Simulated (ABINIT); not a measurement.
Two runs on BaTiO3 (P4mm).

The database entry behind the starting cell differs from later determinations by our own check (c/a about 0.6 % short), so it need not match the best structure at ambient conditions.

```
Ba Ti O
1.0
     3.99980    0.00000    0.00000
     0.00000    3.99980    0.00000
     0.00000    0.00000    4.01800
Ba Ti O
1 1 3
Direct
  0.00000 0.00000 0.00000
  0.50000 0.50000 0.49000
  0.50000 0.50000 0.01900
  0.50000 0.00000 0.51700
  0.00000 0.50000 0.51700
```

The cell and positions come from the Crystallography Open Database and are kept as given unless a step says otherwise. Spin-orbit coupling is left out unless a run names it.

The first (ABINIT, G0W0 on PBE, norm-conserving files, 4×4×4 mesh, 118 bands, screening to 130.6 eV, Godby-Needs plasmon pole) moved the gap on the mesh from 1.83 eV to 3.29 eV.

Q: What gap does the second give (ABINIT, evGW on PBE, norm-conserving files, 4×4×4 mesh, 118 bands, screening to 130.6 eV, Godby-Needs plasmon pole, carried to self-consistency)?

4.22 eV, that is +0.93 eV from the first. Updating W too weakens the screening and widens the gap further.

The 4×4×4 mesh is coarse for this cell, which bears on the long-range parts of exchange and screening.

In the updated screening the q = 0 part is built from Kohn-Sham bands under a rigid shift, the other q from the quasiparticle levels.

Measured cost of this study's runs, whether or not they are used above (ABINIT, PBE, BaTiO3, 5 atoms, cutoff 38 Ha), all on 8 MPI ranks of Arm Neoverse N1, shared host:

| run | k-mesh | bands | screening cutoff | frequencies | runs | wall time |
| --- | --- | --- | --- | --- | --- | --- |
| SCF | 6×6×6 | – | – | – | 1 | 66 s |
| states at fixed density | 4×4×4 | 128 | – | – | 1 | 1.7 min |
| screening | 4×4×4 | 118 | 4.8 Ha | plasmon pole | 1 | 3 min |
| G0W0 self-energy | 4×4×4 | 118 | 4.8 Ha | plasmon pole | 1 | 18 s |
| screening, one cycle | 4×4×4 | 118 | 4.8 Ha | plasmon pole | 6 | 33 s to 2.4 min each |
| evGW self-energy, one cycle | 4×4×4 | 118 | 4.8 Ha | plasmon pole | 3 | 8.1 min each |

Each time is that of one step. Some steps read the files of earlier runs, which need not all be listed here.

[Paths, hosts, dates, memory and timing lines, banners, echoed tables and standing remarks are left out of the program output.]

[Logs are printed without paths, hosts, clocks, repeated set-up lines and the standing remarks that a program may print on its own settings, such as how far it seeks lower states.]

[Runs of the session that timed out or met a known fault of the program may be left out.]

[Hosts, paths, dates, database ids (printed as entryN), source tags and the programs' standing remarks are cut or masked in the printed files.]

[G0W0 gaps are taken among the corrected bands and points alone; a level outside them can change the order at an edge.]

[Where the unnamed code stands beside ABINIT at settings called matched, ABINIT's density can come from a denser mesh and the files from another edition; pairs whose starting gaps differed by over 0.03 eV were left out, so agreement reads better than it is.]
